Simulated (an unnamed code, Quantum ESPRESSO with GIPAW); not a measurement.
# Solid-state NMR of SiO2 by GIPAW

Aim: the magnetic shielding tensor of every site in SiO2 and the field gradients at its nuclei.

Calculated with Quantum ESPRESSO with GIPAW 8.0dev (patched build); DFT, PBEsol, plane-wave PAW (pslibrary 1.0.0 recipes), scalar-relativistic, GIPAW; a patched development version of the program.

### Step 1. The starting structure

The structure is orthorhombic, space group Ama2 (No. 40). The conventional cell has a = 8.277 Å, b = 8.809 Å, c = 4.962 Å, α = 90.00°, β = 90.00°, γ = 90.00°. Nearest to Si lie 4 O at 1.62 Å. O has 2 Si at 1.62 Å nearest. Nearest to O lie 2 Si at 1.62 Å. Nearest to O lie 2 Si at 1.62 Å. Farther neighbours and most contacts between anions are not listed.

Coordinates:

```cif
data_structure
_symmetry_space_group_name_H-M 'Ama2'
_symmetry_Int_Tables_number 40
_cell_length_a 8.2771
_cell_length_b 8.8087
_cell_length_c 4.9620
_cell_angle_alpha 90.000
_cell_angle_beta 90.000
_cell_angle_gamma 90.000
_cell_volume 361.78
loop_
_atom_site_label
_atom_site_type_symbol
_atom_site_symmetry_multiplicity
_atom_site_Wyckoff_symbol
_atom_site_fract_x
_atom_site_fract_y
_atom_site_fract_z
_atom_site_occupancy
Si1 Si 8 c 0.06263 0.33577 0.00457 1
O1 O 8 c 0.95441 0.28520 0.74824 1
O2 O 4 a 0.50000 0.00000 0.60855 1
O3 O 4 b 0.75000 0.15611 0.41282 1
```

The cell is a computed entry of the Materials Project; it need not be the form that is stable at ambient conditions.

This structure had its atoms relaxed beforehand (DFT, PBEsol, plane-wave PAW (pslibrary 1.0.0 recipes), Quantum ESPRESSO with GIPAW), starting from the database entry, since shieldings follow bond lengths closely.

### Step 2. The SCF step

First the ground state. The response equations take the occupied wavefunctions as exact, so conv_thr is set much tighter than for an energy. No empty states are asked for: the response is solved without them. The mesh has a spacing of 0.38 Å⁻¹ at most. The PAW files were made with ld1.x from the pslibrary 1.0.0 recipes, with GIPAW reconstruction switched on.

File scf.in:

```
&control
  calculation = 'scf'
  prefix = 'x'
  outdir = './tmp/'
  pseudo_dir = './'
/
&system
  ibrav = 0
  nat = 12
  ntyp = 2
  ecutwfc = 55
  ecutrho = 330
  nbnd = 32
/
&electrons
  conv_thr = 1.0d-10
  mixing_beta = 0.7
  electron_maxstep = 100
/
ATOMIC_SPECIES
  Si 28.085 Si.pbesol-n-kjpaw_psl.1.0.0-gipaw.UPF
  O 15.999 O.pbesol-n-kjpaw_psl.1.0.0-gipaw.UPF
CELL_PARAMETERS angstrom
  8.27706003 0.00000000 0.00000000
  0.00000000 4.40433797 2.48101540
  0.00000000 -4.40433797 2.48101540
ATOMIC_POSITIONS crystal
  Si 0.06263226 0.65965741 0.33119939
  Si 0.56263226 0.33119939 0.65965741
  Si 0.43736774 0.65965741 0.33119939
  Si 0.93736774 0.33119939 0.65965741
  O 0.95441416 0.96656033 0.53695550
  O 0.50000000 0.39144828 0.39144828
  O 0.04558584 0.53695550 0.96656033
  O 0.75000000 0.43106298 0.74329022
  O 0.45441416 0.53695550 0.96656033
  O 0.25000000 0.74329022 0.43106298
  O 0.54558584 0.96656033 0.53695550
  O 0.00000000 0.39144828 0.39144828
K_POINTS automatic
  2 4 4 0 0 0
```

The run is started by

```sh
$ mpirun -np 4 pw.x -nk 4 -in scf.in > scf.out
```

What it wrote:

```text
using ibrav=0 with symmetry is DISCOURAGED, use correct ibrav instead

     bravais-lattice index     =            0
     lattice parameter (alat)  =      15.6414  a.u.
     unit-cell volume          =    1220.7108 (a.u.)^3
     number of atoms/cell      =           12
     number of atomic types    =            2
     number of electrons       =        64.00
     number of Kohn-Sham states=           32
     kinetic-energy cutoff     =      55.0000  Ry
     charge density cutoff     =     330.0000  Ry
     scf convergence threshold =      1.0E-10
     mixing beta               =       0.7000
     number of iterations used =            8  plain     mixing
     Exchange-correlation= SLA-PW-PSX-PSC
                           (   1   4  10   8   0   0   0)
[...]
Si                4.00    28.08500     Si( 1.00)
     O                 6.00    15.99900     O ( 1.00)

      4 Sym. Ops. (no inversion) found ( 2 have fractional translation)
[...]
number of k points=    14
[...]
Dense  grid:   123549 G-vectors     FFT dimensions: (  96,  60,  60)

     Smooth grid:    67301 G-vectors     FFT dimensions: (  80,  45,  45)

     Check: negative core charge=   -0.000003

     Initial potential from superposition of free atoms

     starting charge      63.9978, renormalised to      64.0000
     Starting wfcs are   48 randomized atomic wfcs

     Self-consistent Calculation

     iteration #  1     ecut=    55.00 Ry     beta= 0.70
     Davidson diagonalization with overlap
     ethr =  1.00E-02,  avg # of iterations =  2.0

     total energy              =    -510.43600065 Ry
     estimated scf accuracy    <       3.80260304 Ry

     iteration #  2     ecut=    55.00 Ry     beta= 0.70
     Davidson diagonalization with overlap
     ethr =  5.94E-03,  avg # of iterations =  6.4

     total energy              =    -512.86075116 Ry
     estimated scf accuracy    <       1.64069795 Ry

     iteration #  3     ecut=    55.00 Ry     beta= 0.70
     Davidson diagonalization with overlap
     ethr =  2.56E-03,  avg # of iterations =  2.3

     total energy              =    -512.77179416 Ry
     estimated scf accuracy    <       0.45154703 Ry

[...]
total energy              =    -513.19003748 Ry
[...]
iteration # 26     ecut=    55.00 Ry     beta= 0.70
     Davidson diagonalization with overlap
     ethr =  8.86E-12,  avg # of iterations =  4.1

     total energy              =    -513.19003748 Ry
     estimated scf accuracy    <          4.1E-09 Ry

     iteration # 27     ecut=    55.00 Ry     beta= 0.70
     Davidson diagonalization with overlap
     ethr =  6.48E-12,  avg # of iterations =  5.6

     End of self-consistent calculation
     [one-electron energies left out]

!    total energy              =    -513.19003748 Ry
     total all-electron energy =     -3517.617014 Ry
     estimated scf accuracy    <          7.5E-11 Ry

     The total energy is the sum of the following terms:
     one-electron contribution =    -191.93644123 Ry
     hartree contribution      =     128.14842428 Ry
     xc contribution           =     -84.78149696 Ry
     ewald contribution        =    -153.04517324 Ry
     one-center paw contrib.   =    -211.57535033 Ry

     convergence has been achieved in  27 iterations
[...]
JOB DONE.
```

It took 1.7 min on 4 MPI ranks of Arm Neoverse V2, shared host; peak memory 1.1 GiB.

It converged in 27 cycles to an estimated accuracy of 7e-11 Ry, on 14 irreducible k-points.

### Step 3. Shieldings

A uniform field breaks periodicity, so gipaw.x applies it as a wave of small q and takes the limit. It solves for the first-order states, builds the induced current and gets the field at each nucleus by Biot–Savart; the PAW spheres add what the smooth waves miss near the nuclei. pawproj makes the reconstruction use the PAW data sets' own projectors.

File nmr.in:

```
&inputgipaw
  job = 'nmr'
  prefix = 'x'
  tmp_dir = './tmp/'
  restart_mode = 'from_scratch'
  verbosity = 'low'
  q_gipaw = 0.01
  spline_ps = .true.
  conv_threshold = 1.0d-11
  use_nmr_macroscopic_shape = .false.
  pawproj(1) = .true.
  pawproj(2) = .true.
/
```

The run is started by

```sh
$ mpirun -np 4 gipaw.x -in nmr.in > nmr.out
```

What it wrote:

```text
[banner, memory and clock lines left out]
[a note of our patched build left out]

     Parallelizing q-star over 1 images

     IMPORTANT: XC functional enforced from input :
     Exchange-correlation= PBESOL
                           (   1   4  10   8   0   0   0)
     Any further DFT definition will be discarded
     Please, verify this is what you really want

     Check: negative core charge=   -0.000003
[...]
alpha_pv=     38.3742 eV

     spline_ps is .false., expect some extrapolation errors

     q-space interpolation up to    66.00 Rydberg

     GIPAW job: nmr
     NMR macroscopic correction: no
[...]
Computing the magnetic susceptibility     isolve=0    ethr=  0.1000E-10
     Starting from scratch
     k-point #    1 of    14      pool #  1    cpu time:       1.0
[...]
End of magnetic susceptibility calculation

     f-sum rule (1st term):
           -60.2913          0.0000          0.0000
             0.0000        -60.2909         -0.0000
             0.0000         -0.0000        -60.2910

     f-sum rule (2nd term):
            -1.3843          0.0000          0.0000
            -0.0000         -1.3846         -0.0000
             0.0000          0.0000         -1.3838

     f-sum rule (should be   -61.6709):
           -61.6757          0.0000          0.0000
            -0.0000        -61.6755         -0.0000
             0.0000         -0.0000        -61.6748

[... susceptibilities left out ...]
     Contributions to the NMR chemical shifts: -------------------------------

     Macroscopic shape contribution in ppm:                    0.00
             0.0000          0.0000          0.0000
             0.0000          0.0000          0.0000
             0.0000          0.0000          0.0000

     Core contribution in ppm:

     Atom  1  Si  pos: (  0.062632  0.174777  0.297005)  core sigma:         836.91
     Atom  2  Si  pos: (  0.562632 -0.174777  0.297005)  core sigma:         836.91
     Atom  3  Si  pos: (  0.437368  0.174777  0.297005)  core sigma:         836.91
     Atom  4  Si  pos: (  0.937368 -0.174777  0.297005)  core sigma:         836.91
     Atom  5  O   pos: (  0.954414  0.228599  0.450673)  core sigma:         270.50
     Atom  6  O   pos: (  0.500000 -0.000000  0.234670)  core sigma:         270.50
     Atom  7  O   pos: (  0.045586 -0.228599  0.450673)  core sigma:         270.50
     Atom  8  O   pos: (  0.750000 -0.166140  0.352008)  core sigma:         270.50
     Atom  9  O   pos: (  0.454414 -0.228599  0.450673)  core sigma:         270.50
     Atom 10  O   pos: (  0.250000  0.166140  0.352008)  core sigma:         270.50
     Atom 11  O   pos: (  0.545586  0.228599  0.450673)  core sigma:         270.50
     Atom 12  O   pos: (  0.000000 -0.000000  0.234670)  core sigma:         270.50

     Bare contribution in ppm:

     Atom  1  Si  pos: (  0.062632  0.174777  0.297005)  bare sigma:         -26.08
[...]
Atom  2  Si  pos: (  0.562632 -0.174777  0.297005)  bare sigma:         -26.08
[...]
Atom  3  Si  pos: (  0.437368  0.174777  0.297005)  bare sigma:         -26.08
[...]
Atom  4  Si  pos: (  0.937368 -0.174777  0.297005)  bare sigma:         -26.08
[...]
Atom  5  O   pos: (  0.954414  0.228599  0.450673)  bare sigma:          60.63
[...]
Atom  6  O   pos: (  0.500000 -0.000000  0.234670)  bare sigma:          60.70
[...]
Atom  7  O   pos: (  0.045586 -0.228599  0.450673)  bare sigma:          60.63
[...]
Atom  8  O   pos: (  0.750000 -0.166140  0.352008)  bare sigma:          60.84
[...]
Atom  9  O   pos: (  0.454414 -0.228599  0.450673)  bare sigma:          60.63
[...]
Atom 10  O   pos: (  0.250000  0.166140  0.352008)  bare sigma:          60.84
[...]
Atom 11  O   pos: (  0.545586  0.228599  0.450673)  bare sigma:          60.63
[...]
Atom 12  O   pos: (  0.000000 -0.000000  0.234670)  bare sigma:          60.70
[...]
Diamagnetic contribution in ppm:

     Atom  1  Si  pos: (  0.062632  0.174777  0.297005)  dia sigma:           1.87
[...]
Atom  2  Si  pos: (  0.562632 -0.174777  0.297005)  dia sigma:           1.87
[...]
Atom  3  Si  pos: (  0.437368  0.174777  0.297005)  dia sigma:           1.87
[...]
Atom  4  Si  pos: (  0.937368 -0.174777  0.297005)  dia sigma:           1.87
[...]
Atom  5  O   pos: (  0.954414  0.228599  0.450673)  dia sigma:          18.50
[...]
Atom  6  O   pos: (  0.500000 -0.000000  0.234670)  dia sigma:          18.47
[...]
Atom  7  O   pos: (  0.045586 -0.228599  0.450673)  dia sigma:          18.50
[...]
Atom  8  O   pos: (  0.750000 -0.166140  0.352008)  dia sigma:          18.52
[...]
Atom  9  O   pos: (  0.454414 -0.228599  0.450673)  dia sigma:          18.50
[...]
Atom 10  O   pos: (  0.250000  0.166140  0.352008)  dia sigma:          18.52
[...]
Paramagnetic contribution in ppm:

     Atom  1  Si  pos: (  0.062632  0.174777  0.297005)  para sigma:        -381.07
[...]
Atom  2  Si  pos: (  0.562632 -0.174777  0.297005)  para sigma:        -381.07
[...]
Atom  3  Si  pos: (  0.437368  0.174777  0.297005)  para sigma:        -381.07
[...]
Atom  4  Si  pos: (  0.937368 -0.174777  0.297005)  para sigma:        -381.07
[...]
Atom  5  O   pos: (  0.954414  0.228599  0.450673)  para sigma:          65.27
[...]
Atom  6  O   pos: (  0.500000 -0.000000  0.234670)  para sigma:          65.44
[...]
Atom  7  O   pos: (  0.045586 -0.228599  0.450673)  para sigma:          65.27
[...]
Atom  8  O   pos: (  0.750000 -0.166140  0.352008)  para sigma:          65.80
[...]
Atom  9  O   pos: (  0.454414 -0.228599  0.450673)  para sigma:          65.27
[...]
Atom 10  O   pos: (  0.250000  0.166140  0.352008)  para sigma:          65.80
[...]
Atom 11  O   pos: (  0.545586  0.228599  0.450673)  para sigma:          65.27
[...]
Atom 12  O   pos: (  0.000000 -0.000000  0.234670)  para sigma:          65.44
[...]
Paramagnetic US occ-occ contribution in ppm:

     Atom  1  Si  pos: (  0.062632  0.174777  0.297005)  para_oo sigma:          -3.56
[...]
Atom  2  Si  pos: (  0.562632 -0.174777  0.297005)  para_oo sigma:          -3.56
[...]
Atom  3  Si  pos: (  0.437368  0.174777  0.297005)  para_oo sigma:          -3.56
[...]
Atom  4  Si  pos: (  0.937368 -0.174777  0.297005)  para_oo sigma:          -3.56
[...]
Atom  5  O   pos: (  0.954414  0.228599  0.450673)  para_oo sigma:          -2.18
[...]
Atom  6  O   pos: (  0.500000 -0.000000  0.234670)  para_oo sigma:          -2.17
[...]
Atom  7  O   pos: (  0.045586 -0.228599  0.450673)  para_oo sigma:          -2.18
[...]
Atom  8  O   pos: (  0.750000 -0.166140  0.352008)  para_oo sigma:          -2.17
[...]
Atom  9  O   pos: (  0.454414 -0.228599  0.450673)  para_oo sigma:          -2.18
[...]
Atom 10  O   pos: (  0.250000  0.166140  0.352008)  para_oo sigma:          -2.17
[...]
Atom 11  O   pos: (  0.545586  0.228599  0.450673)  para_oo sigma:          -2.18
[...]
Atom 12  O   pos: (  0.000000 -0.000000  0.234670)  para_oo sigma:          -2.17
[...]
Paramagnetic US L_R Q_R contribution in ppm:

     Atom  1  Si  pos: (  0.062632  0.174777  0.297005)  para_lq sigma:           2.12
[...]
Atom  2  Si  pos: (  0.562632 -0.174777  0.297005)  para_lq sigma:           2.12
[...]
Atom  3  Si  pos: (  0.437368  0.174777  0.297005)  para_lq sigma:           2.12
[...]
Atom  4  Si  pos: (  0.937368 -0.174777  0.297005)  para_lq sigma:           2.12
[...]
Atom  5  O   pos: (  0.954414  0.228599  0.450673)  para_lq sigma:        -202.61
[...]
Atom  6  O   pos: (  0.500000 -0.000000  0.234670)  para_lq sigma:        -202.63
[...]
Atom  7  O   pos: (  0.045586 -0.228599  0.450673)  para_lq sigma:        -202.61
[...]
Atom  8  O   pos: (  0.750000 -0.166140  0.352008)  para_lq sigma:        -202.62
[...]
Atom  9  O   pos: (  0.454414 -0.228599  0.450673)  para_lq sigma:        -202.61
[...]
Atom 10  O   pos: (  0.250000  0.166140  0.352008)  para_lq sigma:        -202.62
[...]
Atom 11  O   pos: (  0.545586  0.228599  0.450673)  para_lq sigma:        -202.61
[...]
Atom 12  O   pos: (  0.000000 -0.000000  0.234670)  para_lq sigma:        -202.63
[...]
Total NMR chemical shifts in ppm: ---------------------------------------
     (adopting the Simpson convention for anisotropy and asymmetry)-----------

     Atom  1  Si  pos: (  0.062632  0.174777  0.297005)  Total sigma:         430.20
           430.1130         -2.8309         13.9718
            -1.3978        431.4746         11.5305
           -13.5402        -10.4445        429.0090

     Si      1    anisotropy:      4.26    eta:    0.3761
[...]
Atom  2  Si  pos: (  0.562632 -0.174777  0.297005)  Total sigma:         430.20
[... its tensor is left out ...]
     Atom  3  Si  pos: (  0.437368  0.174777  0.297005)  Total sigma:         430.20
[... its tensor is left out ...]
     Atom  4  Si  pos: (  0.937368 -0.174777  0.297005)  Total sigma:         430.20
[... its tensor is left out ...]
     Atom  5  O   pos: (  0.954414  0.228599  0.450673)  Total sigma:         210.10
           191.0381        -13.4778        -23.5968
           -13.8139        202.7187         33.6921
           -24.3750         33.7506        236.5437

     O       5    anisotropy:     85.84    eta:    0.0355
[...]
Atom  6  O   pos: (  0.500000 -0.000000  0.234670)  Total sigma:         210.31
           189.8456        -28.0080         -0.0000
           -28.4347        258.4846          0.0000
            -0.0000          0.0000        182.6064

     O       6    anisotropy:     87.43    eta:    0.0493
[...]
Atom  7  O   pos: (  0.045586 -0.228599  0.450673)  Total sigma:         210.10
[... its tensor is left out ...]
     Atom  8  O   pos: (  0.750000 -0.166140  0.352008)  Total sigma:         210.87
           268.5501         -0.0000         -0.0000
             0.0000        181.9216         -1.7277
             0.0000         -2.0801        182.1454

     O       8    anisotropy:     86.52    eta:    0.0661
[...]
Atom  9  O   pos: (  0.454414 -0.228599  0.450673)  Total sigma:         210.10
[... its tensor is left out ...]
     Atom 10  O   pos: (  0.250000  0.166140  0.352008)  Total sigma:         210.87
[... its tensor is left out ...]
     Atom 11  O   pos: (  0.545586  0.228599  0.450673)  Total sigma:         210.10
[... its tensor is left out ...]
     Atom 12  O   pos: (  0.000000 -0.000000  0.234670)  Total sigma:         210.31
[... its tensor is left out ...]
```

The job ended after 10 min (4 MPI ranks; peak memory 0.56 GiB).

The f-sum rule is met to 0.0048 of 61.7 (0.008 %). Converged shieldings require that this miss be small, but a small miss does not prove them.

From the symmetric part of each tensor, with principal values σ11 ≤ σ22 ≤ σ33: σ_iso is their mean, the span is σ33 − σ11 and the skew 3(σ_iso − σ22)/span. (gipaw.x prints an anisotropy in another convention.)

```tsv
site	atom no.	atoms in cell	σ_iso (ppm)	span (ppm)	skew
Si	1	4	430.2	4.8	0.55
O(1)	5	4	210.1	86.9	0.95
O(2)	6	2	210.3	88.9	0.94
O(3)	8	2	210.9	88.4	0.91
```

The macroscopic shape term is switched off. For a spherical sample the valence susceptibility of this run would add about 7 ppm to every site, a rough estimate, since the susceptibility converges slowly and lacks part of the PAW terms. Differences within the crystal don't depend on it, but shieldings of different compounds can't be compared to better than a few ppm without it.

In this run the largest span is that of O(2) (site symmetry 2), with principal values 179.7, 182.6 and 268.6 ppm.

(Continued in part 2 of 2.)

[Banner, clock, file and message-heading lines were taken out of the pw.x and gipaw.x logs.]

[Logs are printed without paths, hosts, clocks, repeated set-up lines and the standing remarks that a program may print on its own settings, such as how far it seeks lower states.]

[Hosts, paths, dates, database ids (printed as entryN), source tags and the programs' standing remarks are cut or masked in the printed files.]

[Where no reference line passes its bar on scatter, no shift is given, so a measured shift of this compound may stand uncompared.]
